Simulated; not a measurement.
# VClO (Pmmn): the host for defect calculations, part 2 of 4

Aim: the runs on the perfect crystal VClO (Pmmn) that a defect calculation needs first.

Plane-wave PAW DFT, PBEsol+U; relaxation of the host's cell and atoms; PAW set soft_1 (the session's first sound run).

So far: The starting structure; Host cell relaxation. The relaxed cell has a, b, c = 3.328, 3.783, 8.349 Å (conventional setting).

### 3. Dielectric tensors of the host

The response to a uniform electric field gives the electronic dielectric tensor.

This step: plane-wave PAW DFPT, PBEsol+U; dielectric tensors, Born charges and zone-centre modes of the host; PAW set soft_1.

The input, eps/input.yaml:

```yaml
crystal:
  lattice:
    - [3.3284741796, 0.0, 0.0]
    - [0.0, 3.782665035, 0.0]
    - [0.0, 0.0, 8.348612902]
  atoms:
    - { symbol: V, position: [0.5, 0.0, 0.1098370989], spin: 2.0 }
    - { symbol: V, position: [0.0, 0.5, 0.890162903], spin: -2.0 }
    - { symbol: Cl, position: [0.5, 0.5, 0.6863945751] }
    - { symbol: Cl, position: [0.0, 0.0, 0.313605385] }
    - { symbol: O, position: [0.0, 0.0, 0.9592431229] }
    - { symbol: O, position: [0.5, 0.5, 0.0407569152] }
magnetization:
  spin_polarized: true
  initial_magnetization: 0
  spin_locking: { lock_magnetization: hard }
basis:
  ecutwfc: 420
hamiltonian:
  xc: pbesol
  hubbard:
    sites: [{ species: V, l: d, u_eff: 4.0 }]
    projectors: ortho-atomic
  pseudopotentials: { kind: paw, paw: { folder: soft_1 }, xc_functional: pbe }
kpoints:
  mp_grid: { grid: [7, 6, 3] }
scf:
  occupations: { method: fixed }
  max_iter: 100
phonons:
  method: dfpt
  dielectric: true
  rigid_motions: translations
```

The run is started by

```sh
$ dft run input.yaml --threads 4 --pin off --max-ram 9420MiB --backend cpu --events-out ev --progress --plain --runs-dir out
```

Numbers of over 12 decimals in the logs are rounded to 6 here.

Log:

```text
[...]
Crystal: 6 atoms, lattice volume = 105.113 Å³
Basis set: ecut = 420 eV, 2073 PW (Γ), exchange–correlation on 48×54×120 points (8 copies of the dense FFT grid, shifted against one another)
Bands: 32, of which v1, the nominal top of the filled ones, is band 26 counted from 1 (25 counted from 0)
Symmetry: 4 space group operations
[...]
k-points: 32 of 126 (time reversal used)
[...]
Starting moments: Σ|m| = 4 μB on 2 of 6 sites
[...]
SCF 1 converged in 13 iterations: F = -9014.836283 eV  dr2 = 4.13e-8
[...]
a single point of the input's cell can leave the moments in the input for a lower state (scf.lower_state_search): this run first made a single point of its cell. [...]
k-points: 64 of 126 (irreducible under 1 space group operation, time reversal used)
[...]
Starting moments: Σ|m| = 4 μB on 2 of 6 sites; this step starts from the density that it was given
[...]
SCF iter   1: F=—  HF=-9014.836274 eV  |F-HF|=—  |Δ(HF+E_count)|=         —  Δρ=3.24e-6 (↑2.88e-6 ↓3.24e-6)  dr2=3.67e-8  dr2_m=1.12e-9  M=0.000 μB ∫|m|=4.178 μB  β_m=0.30  ethr=6.51e-7  ⟨swp⟩=3.1  Hψ=25409  notcnv=0  defer=512
eigensolver tolerance schedule: the retry pair's looser diagonalisation over-reported the residual by 9240.03 of it (diagonalisation noise at an unbounded share of the residual, at the tolerance the schedule requests for it); [...]
[...]
SCF iter   2: F=—  HF=-9014.836283 eV  |F-HF|=—  |Δ(HF+E_count)|=   8.59e-6  Δρ=2.20e-6 (↑2.11e-6 ↓2.20e-6)  dr2=2.21e-8  dr2_m=7.15e-10  M=0.000 μB ∫|m|=4.178 μB  β_m=0.61  ethr=7.05e-11  ⟨swp⟩=3.4  Hψ=9319  notcnv=0  defer=465
[...]
SCF iter   6: F=-9014.836283 eV  HF=-9014.836283 eV  |F-HF|=2.18e-11  |Δ(HF+E_count)|=  3.46e-11  Δρ=1.28e-7 (↑1.28e-7 ↓9.96e-8)  dr2=6.79e-11  dr2_m=2.11e-12  M=0.000 μB ∫|m|=4.178 μB  ethr=1.00e-12  ⟨swp⟩=13.4  Hψ=24367  notcnv=0
SCF 2 converged in 6 iterations: F = -9014.836283 eV  dr2 = 6.79e-11
NSCF: frozen V_eff on 6 k-points
[...]
DFPT response loops at q = (0, 0, 0) (fractional): preconditioner auto → none (the input reference at scf.mixing.eps_inf says where Resta's filter doesn't serve); β = 0.30; Anderson in place of MSR1
DFPT response loops at Γ: preconditioner auto → none (the input reference at scf.mixing.eps_inf says where Resta's filter doesn't serve); β = 0.30; Broyden in place of MSR1
── the response to a field inside a basis, on 8×6×4 k-points: an SCF that follows is theirs, and a resumed run solves both again ──
Bands: 27, of which v1, the nominal top of the filled ones, is band 26 counted from 1 (25 counted from 0)
k-points: 24 of 192 (time reversal used)
[...]
Eigensolver: Dense (48 Hₖ)
SCF iter   1: F=—  HF=-9014.797142 eV  |F-HF|=—  |Δ(HF+E_count)|=         —  Δρ=1.58e-4 (↑1.54e-4 ↓1.58e-4)  dr2=2.02e-5  dr2_m=2.85e-6  M=0.000 μB ∫|m|=4.178 μB  β_m=0.30  ethr=1.00e-1
[...]
SCF iter   5: F=-9014.797168 eV  HF=-9014.797168 eV  |F-HF|=1.14e-9  |Δ(HF+E_count)|=   5.07e-8  Δρ=1.22e-6 (↑1.22e-6 ↓1.14e-6)  dr2=9.12e-9  dr2_m=2.11e-11  M=0.000 μB ∫|m|=4.178 μB  ethr=2.14e-10
SCF 1 converged in 5 iterations: F = -9014.797168 eV  dr2 = 9.12e-9
[...]
SCF converged after 6 iterations
[...]
Magnetization: 0.0000 μB (26.0000 up, 26.0000 down)
Absolute magnetization: 4.1870 μB (∫|ρ↑−ρ↓|, with the PAW one-centre terms)
[...]
Per-site moments (μB) at R_I (Å): [(1.528385, 0.815640), (-1.528385, 0.815640), (0.015373, 0.981690), [... 3 left out ...]
Free energy (F): -9014.836283 eV
[...]
Internal energy: -9014.836283 eV  (E = F + TS)
E sigma→0 (E₀):  -9014.836283 eV
Fermi energy:    5.196390 (↑ 5.196390, ↓ 5.196386) eV
[...]
--- Band table (eV; the first three rows and the last of 128) ---
[...]
[... further k-points left out ...]
Occupation matrices written to <dir>
--- Phonons (Γ-DFPT): 18 representative perturbations + reference (Σ response iterations 156) ---
  k mesh reduced under 1 symmetry operation, with k and −k counted as one. Each operation leaves every solved perturbation unchanged. A smaller set is not considered because the run has a Hubbard term
  ASR residual: 1.825e-4 → 0.000e0 eV/Å²; symmetrization residual: 1.714e-6 eV/Å²
  ASR residual per site (eV/Å²): 9.29e-5 4.50e-5 4.04e-5 3.53e-5 1.83e-4 1.18e-4
  Γ frequencies (cm⁻¹): 0.00 0.00 0.00 75.29 96.58 142.77 187.09 222.87 250.43 264.67 323.72 385.13 393.08 399.81 447.37 485.39 530.86 598.76
  ε∞ (high-frequency dielectric tensor):
        4.605371     0.000000     0.000000
        0.000000     3.971657     0.000000
        0.000000     0.000000     3.235093
  ε⁰ (static dielectric tensor: ions relaxed, cell fixed):
        9.125242    -0.000000     0.000000
       -0.000000     9.048288    -0.000000
        0.000000    -0.000000     3.931416
  ε⁰ − ε∞ (ionic part):
        4.519872    -0.000000     0.000000
       -0.000000     5.076631    -0.000000
        0.000000    -0.000000     0.696323
  softest optical mode at Γ: 75.29 cm⁻¹; the repairs (sum rule, projections) moved no ω² at Γ by more than (1.90 cm⁻¹)²
  Born effective charges Z* (e; rows j = field, columns β = displacement):
    site 0:
         3.63715    0.00000    0.00000
         0.00000    3.96793    0.00000
         0.00000    0.00000    1.91190
    site 1:
         3.63749    0.00000    0.00000
         0.00000    3.96904    0.00000
         0.00000    0.00000    1.91160
    site 2:
        -1.77626   -0.00000   -0.00000
        -0.00000   -0.40674    0.00000
        -0.00000   -0.00000   -0.81364
    site 3:
        -1.77580   -0.00000   -0.00000
        -0.00000   -0.40643    0.00000
        -0.00000   -0.00000   -0.81371
    site 4:
        -1.86182   -0.00000   -0.00000
        -0.00000   -3.56217   -0.00000
        -0.00000   -0.00000   -1.09830
    site 5:
        -1.86076   -0.00000   -0.00000
        -0.00000   -3.56163   -0.00000
        -0.00000   -0.00000   -1.09785
  Z* charge neutrality: 5.123e-3 e pre-enforcement
  solved inside a basis spanned on kpoints, on 8×6×4 k-points, its susceptibility summed on 10×10×4: ε∞ is read to err by 1.3e-2, Z* by 3.6e-2 e (field_mesh: kpoints solves on kpoints); Z* is corrected for what the basis lacks
  optical modes at Γ without the LO–TO term, one row a degenerate level:
      ω (cm⁻¹)  modes    IR ((D/Å)²/amu)
         75.29      1             0.0000
         96.58      1             0.3246
        142.77      1             0.0000
        187.09      1             0.0000
        222.87      1             4.2948
        250.43      1             0.0000
        264.67      1             0.0000
        323.72      1             1.1966
        385.13      1             0.0000
        393.08      1             0.0000
        399.81      1            21.7858
        447.37      1             0.0000
        485.39      1            50.7455
[...]
optical modes at Γ + LO–TO along q̂ = [1.0000, 0.0000, 0.0000]:
      ω (cm⁻¹)  modes    IR ((D/Å)²/amu)
[...]
optical modes at Γ + LO–TO along q̂ = [0.0000, 1.0000, 0.0000]:
      ω (cm⁻¹)  modes    IR ((D/Å)²/amu)
[...]
optical modes at Γ + LO–TO along q̂ = [0.0000, 0.0000, 1.0000]:
      ω (cm⁻¹)  modes    IR ((D/Å)²/amu)
[...]
187.09      1             0.0000
        222.87      1             4.2948
        250.43      1             0.0000
        264.67      1             0.0000
        332.96      1             0.7770
        385.13      1             0.0000
        393.08      1             0.0000
        399.81      1            21.7858
        447.37      1             0.0000
        485.39      1            50.7455
        568.96      1             6.8726
        598.76      1             0.0000
```

Wall time 4.8 min (4 threads of Arm Neoverse V1, shared host); peak memory 2.9 GiB.

Numbers from this step:

```yaml
site_moments: 1.528, -1.528, 0.01537, -0.01537, 0.006412, -0.006412 μB
```

Electronic dielectric tensor:

```
4.61 0.00 0.00
0.00 3.97 0.00
0.00 0.00 3.24
```

Static dielectric tensor:

```
9.13 0.00 0.00
0.00 9.05 0.00
0.00 0.00 3.93
```

The principal values of the electronic dielectric tensor are 3.24, 3.97 and 4.61. The principal values of the static dielectric tensor are 3.93, 9.05 and 9.13.

[end of part 2 of 4]

[Logs are printed without paths, hosts, clocks, repeated set-up lines and the standing remarks that a program may print on its own settings, such as how far it seeks lower states.]

[Hosts, paths, dates, database ids (printed as entryN), source tags and the programs' standing remarks are cut or masked in the printed files.]

[Runs of the host that timed out are not shown.]

[For some hosts the program warned that the k-mesh of the response run may be too coarse for force constants and the static dielectric constant; such warnings are not always shown.]
